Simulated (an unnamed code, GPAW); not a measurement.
# TiO2 (model structure): what the settings do to the optical spectrum

Aim: to see which settings the spectrum of TiO2 (model structure) depends on. The structure is a model built here, which may or may not match a known phase. The cell is first relaxed with the unnamed code.

Calculated with GPAW 26.7.0; DFT, LDA, plane-wave PAW (GPAW data sets), scalar-relativistic, RPA, optical limit.

### Step 1. The starting structure

The cell holds 3 atoms: 1 Ti and 2 O. Cell: a = 2.775 Å, b = 2.775 Å, c = 28.346 Å, α = 90.0°, β = 90.0°, γ = 60.0°. All S replaced by O in a single layer of TiS2. Vacuum lies along c. The height across the vacuum is the one that the program set for its solve, not the one typed.

### Step 2. Relaxation

Spectra hang on bond lengths, so the cell is first brought to its minimum.

This step: DFT, LDA, plane-wave PAW, default files, scalar-relativistic, relaxation (unnamed code).

input.yaml reads:

```yaml
crystal:
  lattice:
    - [2.7747758475, 1.5e-09, 0.0]
    - [1.3874938, 2.4029652429, 0.0]
    - [0.0, 0.0, 18.80506101]
  atoms:
    - { symbol: Ti, position: [0.0, 0.0, 0.50006882] }
    - { symbol: O, position: [0.33278501, 0.33278501, 0.56043207] }
    - { symbol: O, position: [0.66604039, 0.66604039, 0.43956793] }
  periodic: [true, true, false]
kpoints:
  mp_grid: { grid: [9, 9, 1] }
scf:
  occupations: { method: fermi_dirac, width: 0.05 }
hamiltonian:
  xc: lda
output:
  forces: true
  stress: true
relax:
  f_tol: 0.02
  max_steps: 50
  cell: {}
```

Launch:

```console
> dft run input.yaml --threads 1 --pin off --max-ram 4096MiB --backend cpu --events-out ev --progress --plain --runs-dir out
```

Numbers of over 12 decimals in the logs are rounded to 6 here.

The log of the run:

```text
[...]
F+E_penalty+E_count = -3564.65784132 eV   max|allowed force component| = 6.289e-5 eV/Å   (the final SCF, on the basis selected at the relaxed cell)
  cell:  # Å, volume = 211.3449 Å³
    - [2.934181, -6.428170300655761e-5, 0]
    - [1.467147, 2.541043, 0]
    - [0, 0, 28.345715]
  atoms:
    - { symbol: Ti, position: [-0.000395089, -0.000395089, 0.331724] }
    - { symbol: O, position: [0.332943, 0.332943, 0.365284] }
    - { symbol: O, position: [0.666277, 0.666277, 0.298166] }
[key lines of the parts left out:]
SCF converged after 8 iterations
Free energy (F): -3564.657841 eV
Fermi energy:    -7.198493 eV
P = ½ c Tr σ = 0.0143 N/m
```

Elapsed: 72 s, on 1 thread of Arm Neoverse V1, shared host; peak memory 0.38 GiB.

With the open boundary the program solves in a cell lengthened to 28.3 Å along the normal; volumes below are of that cell.

Relaxation path:

```csv
step,energy less that of the first step (eV),largest force component (eV/Å),volume (Å³)
1,0.0000,2.6150,189.00
2,-0.5952,0.4359,207.84
3,-0.6038,0.0534,209.51
4,-0.6039,0.0060,209.51
5*,-0.6451,0.0061,209.51
6,-0.6455,0.0050,211.01
7,-0.6452,0.0002,211.33
8,-0.6452,0.0001,211.34
9*,-0.6471,0.0001,211.34
```

Relaxation steps marked * repeat the geometry before them on a plane-wave basis chosen anew for their cell, so energy and pressure can jump there.

Forces are held to the 2 operations that the run works with; a distortion that breaks them can't arise in this run.

```csv
cell as run,before,after,change
a (Å),2.775,2.934,+5.7 %
b (Å),2.775,2.934,+5.7 %
```

The atoms that moved most (Å, along periodic axes as changes of fractional coordinates times the final cell, across vacuum about the mean position):

```csv
atom,dx,dy,dz,length
O3,0.001,0.001,0.186,0.186
O2,0.001,0.000,-0.185,0.185
```

The relaxed structure:

```xyz
3
Lattice="2.9342 -0.0001 0.0000 1.4671 2.5410 0.0000 0.0000 0.0000 28.3457" Properties=species:S:1:pos:R:3
Ti   -0.0017   -0.0010    9.4029
O     1.4654    0.8460   10.3542
O     2.9325    1.6930    8.4517
```

The relaxation ends with a largest force component of 6.3e-5 eV/Å.

### Step 3. Ground state

The self-consistent density comes first; it also tells whether there is a gap, which decides the occupations and the need for a Drude term.

This step: DFT, LDA, plane-wave PAW (GPAW data sets), scalar-relativistic, ground state (GPAW 26.7.0).

The cell differs from the one that the last finished run ended in (c 28.346 → 18.805 Å).

gs.py reads:

```python
from ase import Atoms
from ase.dft.bandgap import bandgap
from gpaw import GPAW, PW, FermiDirac

atoms = Atoms(['Ti', 'O', 'O'],
              cell=[[2.934180948167, -0.000064639348, 0.000000000000],
                    [1.467146453401, 2.541042920739, 0.000000000000],
                    [0.000000000000, 0.000000000000, 18.805061010000]],
              scaled_positions=[[0.999604910700, 0.999604910700, 0.500000000000],
                                [0.332938244033, 0.332938244033, 0.550585099100],
                                [0.666271577367, 0.666271577367, 0.449414900900]],
              pbc=[True, True, False])
atoms.calc = GPAW(mode=PW(500), xc='LDA', kpts={'size': (9, 9, 1), 'gamma': True},
                  occupations=FermiDirac(0.05), maxiter=150, txt='gs.txt')
print('energy (eV)', atoms.get_potential_energy())
print('Fermi level (eV)', atoms.calc.get_fermi_level())
print('valence electrons', atoms.calc.get_number_of_electrons())
print('gap (eV)', bandgap(atoms.calc, output=None)[0])
print('direct gap (eV)', bandgap(atoms.calc, direct=True, output=None)[0])
atoms.calc.write('gs.gpw')
```

Launch:

```console
> OMP_NUM_THREADS=1 python gs.py
```

The log of the run:

```text
__  _  _
 | _ |_)|_||  |
 |__||  | ||/\| - 26.7.0

Versions:
  Python: 3.12.14
  ASE:    3.29.0
  Numpy:  2.5.5
  Scipy:  1.18.1
  Libxc:  7.0.0

Input parameters:
  mode=PW(ecut=500.0),
  kpts=MonkhorstPack(size=(9, 9, 1), gamma=True),
  maxiter=150,
  occupations=Occupations(name='fermi-dirac', width=0.05, fixmagmom=False),
  xc=XC(name='LDA')

Diagonalizing LCAO Hamiltonian
Converting LCAO to pw mode

       O
[...]
|         17 |         1.984 |     0.000 |
|         18 |         2.505 |     0.000 |

Gap: 2.864 eV
Transition (v -> c):
  (s=0, k=14, n=11, [0.33, 0.22, 0.00]) -> (s=0, k=0, n=12, [0.00, 0.00, 0.00])
Direct/indirect transitions are different
Direct gap: 2.974 eV
Transition at: (s=0, k=0, n=11, [0.00, 0.00, 0.00])
vacuum-level: 2.924  # V

--- standard output ---
energy (eV) -27.330992
Fermi level (eV) -4.675034
valence electrons 24.0
gap (eV) 2.864238
direct gap (eV) 2.974445
[key lines of the parts left out:]
Converged in 12 steps
Free energy:     -27.330992
dipole moment: (14.209309, 8.203331, 0.000005)  # |e|*Ang
```

Read-outs, printed or worked out from the files:

| Item | Value |
| --- | --- |
| energy | -27.33 eV |
| Fermi energy | -4.675 eV |
| gap on the k-mesh | 2.864 eV |
| direct gap on the mesh | 2.974 eV |
| electrons | 24 |

There is a gap, 2.86 eV on this mesh (points off the mesh can give less), so no carriers' term is needed.

### Step 4. Bands for the response

The response needs many more empty bands than the density does.

This step: DFT, LDA, plane-wave PAW (GPAW data sets), scalar-relativistic, bands at fixed density (GPAW 26.7.0).

nscf.py reads:

```python
from ase.dft.bandgap import bandgap
from gpaw import GPAW, FermiDirac

calc = GPAW('gs.gpw').fixed_density(kpts={'size': (30, 30, 1), 'gamma': True}, nbands=48, convergence={'bands': 42},
                                    occupations=FermiDirac(0.001), txt='nscf.txt')
print('gap (eV)', bandgap(calc, output=None)[0])
print('direct gap (eV)', bandgap(calc, direct=True, output=None)[0])
print('top band over the Fermi level (eV)', min(calc.get_eigenvalues(kpt=k)[41] for k in range(len(calc.get_ibz_k_points()))) - calc.get_fermi_level())
calc.write('full.gpw', mode='all')
```

Launch:

```console
> OMP_NUM_THREADS=1 python nscf.py
```

The log of the run:

```text
Diagonalizing LCAO Hamiltonian
Converting LCAO to pw mode
convergence criteria:
- Maximum integral of absolute [eigenst]ate change: 4e-08 eV^2 / valence electron
maximum number of iterations: 150

SCF iterations
|iter     |      energy | eigst |  dens |
|iter:   1||             | +3.38 |       |
|iter:   2||             | +1.96 |       |
|iter:   3||             | +0.98 |       |
[...]
|iter:  14||             | -6.84 |       |
|iter:  15||             | -7.39 |       |
|iter:  16||             | -7.97c|       |
SCF steps: 16
  __  _  _
 | _ |_)|_||  |
 |__||  | ||/\| - 26.7.0

Versions:
  Python: 3.12.14
  ASE:    3.29.0
  Numpy:  2.5.5
  Scipy:  1.18.1
  Libxc:  7.0.0

Input parameters:
  mode=PW(ecut=500.0),
  convergence={'bands': 42},
  gpts=array([16, 16, 98]),
  kpts=MonkhorstPack(size=(30, 30, 1), gamma=True),
  maxiter=150,
  nbands=48,
  occupations=Occupations(name='fermi-dirac', width=0.001, fixmagmom=False),
  parallel={},
  xc=XC(name='LDA')

--- standard output ---
gap (eV) 2.821106
direct gap (eV) 2.974445
top band over the Fermi level (eV) 20.594359
```

This step gave:

```
gap on the k-mesh : 2.821 eV
```

### Step 5. Dielectric function, RPA

Local fields let the induced charge screen the field inside the cell, which as a rule lowers ε, most along directions where the density is uneven.

This step: DFT, LDA, plane-wave PAW (GPAW data sets), scalar-relativistic, RPA, optical limit (GPAW 26.7.0).

df.py reads:

```python
from gpaw.response.df import DielectricFunction

df = DielectricFunction('full.gpw', frequencies={'type': 'nonlinear', 'domega0': 0.03, 'omega2': 8},
                        ecut=30,
                        eta=0.15,
                        nbands=42,
                        truncation='2D',
                        txt='df.txt')
for direction in ['x', 'y', 'z']:
    df.get_polarizability(xc='RPA', direction=direction, filename=f'df_{direction}.csv')
```

Launch:

```console
> OMP_NUM_THREADS=1 python df.py
```

The log of the run:

```text
Using integrator: PointIntegrator
NonLinearFrequencyDescriptor(from 0.000 to 85.358 eV, 526 points)
Nonperiodic BCs:  [False False  True]
Using integrator: PointIntegrator
NonLinearFrequencyDescriptor(from 0.000 to 85.358 eV, 526 points)
Nonperiodic BCs:  [False False  True]

Calculating chi0 body with:
    Ground state adapter containing:
    Number of spins: 1
    Number of kpoints: 900
    Number of irreducible kpoints: 241
    Number of completely occupied states: 12
    Number of partially occupied states: 12

    Linear response parametrization:
    q_c: [0.0, 0.0, 0.0]
[...]
Calculating chi0 optical extensions with:
    Ground state adapter containing:
    Number of spins: 1
    Number of kpoints: 900
    Number of irreducible kpoints: 241
    Number of completely occupied states: 12
    Number of partially occupied states: 12

    Linear response parametrization:
    Number of frequency points: 526
    Planewave cutoff: 30.0
    Number of bands: 42
    Number of planewaves: 59
    Broadening (eta): 0.15
Integrating chi0 head and wings.

Symmetries of q_c:
    Direct symmetries (Uq -> q): 2
    Indirect symmetries (TUq -> q): 2
In total 4 allowed symmetries.

241 groups of equivalent kpoints. 73.222222% reduction.

Integral kind: spectral function wings
```

This step gave:

```
static polarisability along x : 1.970 Å
strongest absorbance peak     : 7.645 eV
peak absorbance               : 13.76 %
```

The absorbance of the free sheet, E ∥ x or y has structure finer than the step of the table below, so its rows give means over 0.5 eV, whole bins alone (the curve runs from 0 to 20.6 eV). Peaks (eV: height): 4.65: 8.61, 7.67: 13.7, 10.45: 5.36, 19.81: 6.76.

Values under the direct gap are tails of Lorentzian lines. The absorbance of the free sheet, E ∥ x or y by photon energy; means over each step:

```csv
photon energy (eV),"absorbance of the free sheet, E ∥ x or y (%)"
0.5,0.00382
1.0,0.0158
1.5,0.0415
2.0,0.0987
2.5,0.281
3.0,1.56
3.5,3.81
4.0,5.05
4.5,7.53
5.0,7.32
5.5,6.54
6.0,6.85
6.5,10.5
7.0,11.7
7.5,13.3
8.0,10.9
8.5,9.40
9.0,5.48
9.5,4.80
10.0,3.68
10.5,4.64
11.0,2.48
11.5,1.45
12.0,1.27
12.5,1.64
13.0,1.78
13.5,1.96
14.0,2.38
14.5,2.84
15.0,3.30
15.5,3.98
16.0,4.11
16.5,4.07
17.0,4.46
17.5,4.81
18.0,5.04
18.5,5.49
19.0,5.54
19.5,5.96
20.0,6.42
```

### Step 6. Scissors of 0.5 eV

A scissors shift moves all empty bands up rigidly, as a cheap stand-in for the quasiparticle correction.

Edit df.py of step 5 so:

```diff
@@ -7,4 +7,5 @@
                         truncation='2D',
+                        eshift=0.5,
                         txt='df.txt')
-for direction in ['x', 'y', 'z']:
+for direction in ['x']:
     df.get_polarizability(xc='RPA', direction=direction, filename=f'df_{direction}.csv')
```

Launch:

```console
> OMP_NUM_THREADS=1 python df.py
```

The log of the run:

```text
Using integrator: PointIntegrator
NonLinearFrequencyDescriptor(from 0.000 to 85.358 eV, 526 points)
Nonperiodic BCs:  [False False  True]
Using integrator: PointIntegrator
NonLinearFrequencyDescriptor(from 0.000 to 85.358 eV, 526 points)
Nonperiodic BCs:  [False False  True]

Calculating chi0 body with:
    Ground state adapter containing:
    Number of spins: 1
    Number of kpoints: 900
    Number of irreducible kpoints: 241
    Number of completely occupied states: 12
    Number of partially occupied states: 12

    Linear response parametrization:
    q_c: [0.0, 0.0, 0.0]
[...]
Calculating chi0 optical extensions with:
    Ground state adapter containing:
    Number of spins: 1
    Number of kpoints: 900
    Number of irreducible kpoints: 241
    Number of completely occupied states: 12
    Number of partially occupied states: 12

    Linear response parametrization:
    Number of frequency points: 526
    Planewave cutoff: 30.0
    Number of bands: 42
    Number of planewaves: 59
    Broadening (eta): 0.15
Integrating chi0 head and wings.

Symmetries of q_c:
    Direct symmetries (Uq -> q): 2
    Indirect symmetries (TUq -> q): 2
In total 4 allowed symmetries.

241 groups of equivalent kpoints. 73.222222% reduction.

Integral kind: spectral function wings
```

Numbers from this step:

- static polarisability along x: 1.814 Å
- strongest absorbance peak: 8.141 eV
- peak absorbance: 14.52 %

The absorbance of the free sheet has structure finer than the step of the table below, so its rows give means over 1 eV, whole bins alone (the curve runs from 0 to 20.6 eV). Peaks (eV: height): base run 4.7: 8.61, 7.7: 13.7, 10.4: 5.36, 19.8: 6.76; scissors of 0.5 eV 5.2: 9.47, 8.1: 14.5, 11.0: 5.60, 20.3: 6.92.

The runs together. Table of absorbance of the free sheet by photon energy; means over each step:

```csv
photon energy (eV),base run (%),scissors of 0.5 eV (%)
1,0.0174,0.0121
2,0.111,0.0639
3,1.70,0.487
4,5.28,4.23
5,7.43,7.65
6,7.30,7.39
7,12.1,10.4
8,11.3,13.4
9,6.34,9.07
10,4.17,4.79
11,2.73,4.16
12,1.35,1.62
13,1.79,1.64
14,2.37,2.08
15,3.35,2.92
16,4.11,4.00
17,4.43,4.25
18,5.11,4.92
19,5.52,5.57
20,6.25,6.16
```

The static polarisability goes from 1.97 to 1.81 Å and the strongest peak goes from 7.65 to 8.14 eV.

### Step 7. Another setting tried

In this try the input is made faulty on purpose, to show what that does.

df.py reads:

```python
from gpaw.response.df import DielectricFunction

df = DielectricFunction('full.gpw', frequencies={'type': 'nonlinear', 'domega0': 0.03, 'omega2': 8},
                        ecut=30,
                        eta=0.15,
                        nbands=42,
                        txt='df.txt')
for direction in ['z']:
    df.get_dielectric_function(xc='RPA', direction=direction, filename=f'df_{direction}.csv')
```

Launch:

```console
> OMP_NUM_THREADS=1 python df.py
```

The log of the run:

```text
Using integrator: PointIntegrator
NonLinearFrequencyDescriptor(from 0.000 to 85.358 eV, 526 points)
Nonperiodic BCs:  [False False  True]
Using integrator: PointIntegrator
NonLinearFrequencyDescriptor(from 0.000 to 85.358 eV, 526 points)
Nonperiodic BCs:  [False False  True]

Calculating chi0 body with:
    Ground state adapter containing:
    Number of spins: 1
    Number of kpoints: 900
    Number of irreducible kpoints: 241
    Number of completely occupied states: 12
    Number of partially occupied states: 12

    Linear response parametrization:
    q_c: [0.0, 0.0, 0.0]
    Number of frequency points: 526
    Planewave cutoff: 30.0
    Number of bands: 42
    Number of planewaves: 59
    Broadening (eta): 0.15

Integrating chi0 body.

Symmetries of q_c:
    Direct symmetries (Uq -> q): 2
    Indirect symmetries (TUq -> q): 2
In total 4 allowed symmetries.

241 groups of equivalent kpoints. 73.222222% reduction.

Integral kind: spectral function

Calculating chi0 optical extensions with:
    Ground state adapter containing:
    Number of spins: 1
    Number of kpoints: 900
    Number of irreducible kpoints: 241
    Number of completely occupied states: 12
    Number of partially occupied states: 12

    Linear response parametrization:
    Number of frequency points: 526
    Planewave cutoff: 30.0
    Number of bands: 42
    Number of planewaves: 59
    Broadening (eta): 0.15
Integrating chi0 head and wings.

Symmetries of q_c:
    Direct symmetries (Uq -> q): 2
    Indirect symmetries (TUq -> q): 2
In total 4 allowed symmetries.

241 groups of equivalent kpoints. 73.222222% reduction.

Integral kind: spectral function wings
```

The run finished. A setting was moved off its sound value on purpose, so it serves as a test and not as the result.

The fault put into the input: no Coulomb truncation for a sheet.

The base run's input doesn't have this fault.

### Step 8. Local-field cutoff, 130 eV

Local fields come from the short-wavelength part of the response; the cutoff sets how many plane waves describe it.

df.py reads:

```python
from gpaw.response.df import DielectricFunction

df = DielectricFunction('full.gpw', frequencies={'type': 'nonlinear', 'domega0': 0.03, 'omega2': 8},
                        ecut=130,
                        eta=0.15,
                        nbands=42,
                        truncation='2D',
                        txt='df.txt')
for direction in ['z']:
    df.get_polarizability(xc='RPA', direction=direction, filename=f'df_{direction}.csv')
```

Launch:

```console
> OMP_NUM_THREADS=1 python df.py
```

The log of the run:

```text
Using integrator: PointIntegrator
NonLinearFrequencyDescriptor(from 0.000 to 85.358 eV, 526 points)
Nonperiodic BCs:  [False False  True]
Using integrator: PointIntegrator
NonLinearFrequencyDescriptor(from 0.000 to 85.358 eV, 526 points)
Nonperiodic BCs:  [False False  True]

Calculating chi0 body with:
    Ground state adapter containing:
    Number of spins: 1
    Number of kpoints: 900
    Number of irreducible kpoints: 241
    Number of completely occupied states: 12
    Number of partially occupied states: 12

    Linear response parametrization:
    q_c: [0.0, 0.0, 0.0]
[...]
Calculating chi0 optical extensions with:
    Ground state adapter containing:
    Number of spins: 1
    Number of kpoints: 900
    Number of irreducible kpoints: 241
    Number of completely occupied states: 12
    Number of partially occupied states: 12

    Linear response parametrization:
    Number of frequency points: 526
    Planewave cutoff: 130.0
    Number of bands: 42
    Number of planewaves: 473
    Broadening (eta): 0.15
Integrating chi0 head and wings.

Symmetries of q_c:
    Direct symmetries (Uq -> q): 2
    Indirect symmetries (TUq -> q): 2
In total 4 allowed symmetries.

241 groups of equivalent kpoints. 73.222222% reduction.

Integral kind: spectral function wings
```

The Im polarisability per area has structure finer than the step of the table below, so its rows give means over 1 eV, whole bins alone (the curve runs from 0 to 20.6 eV). Peaks (eV: height): base run 12.6: 0.329, 15.7: 0.184; local-field cutoff, 130 eV 12.6: 0.329, 15.7: 0.221, 19.9: 0.191.

The runs together. Table of Im polarisability per area by photon energy; means over each step:

```csv
photon energy (eV),base run (Å),"local-field cutoff, 130 eV (Å)"
1,1.9e-4,1.9e-4
2,4.2e-4,4.2e-4
3,9.1e-4,8.6e-4
4,0.00264,0.00252
5,0.00620,0.00550
6,0.0105,0.0103
7,0.0115,0.0125
8,0.0183,0.0174
9,0.0439,0.0463
10,0.0533,0.0538
11,0.0454,0.0442
12,0.153,0.138
13,0.210,0.218
14,0.146,0.151
15,0.173,0.193
16,0.154,0.188
17,0.111,0.135
18,0.127,0.140
19,0.128,0.135
20,0.167,0.162
```

(Part 1 of 2 ends here.)

[Machine, clock and banner lines and Python warnings are left out of the logs.]

[Logs are printed without paths, hosts, clocks, repeated set-up lines and the standing remarks that a program may print on its own settings, such as how far it seeks lower states.]

[Hosts, paths, dates, database ids (printed as entryN), source tags and the programs' standing remarks are cut or masked in the printed files.]
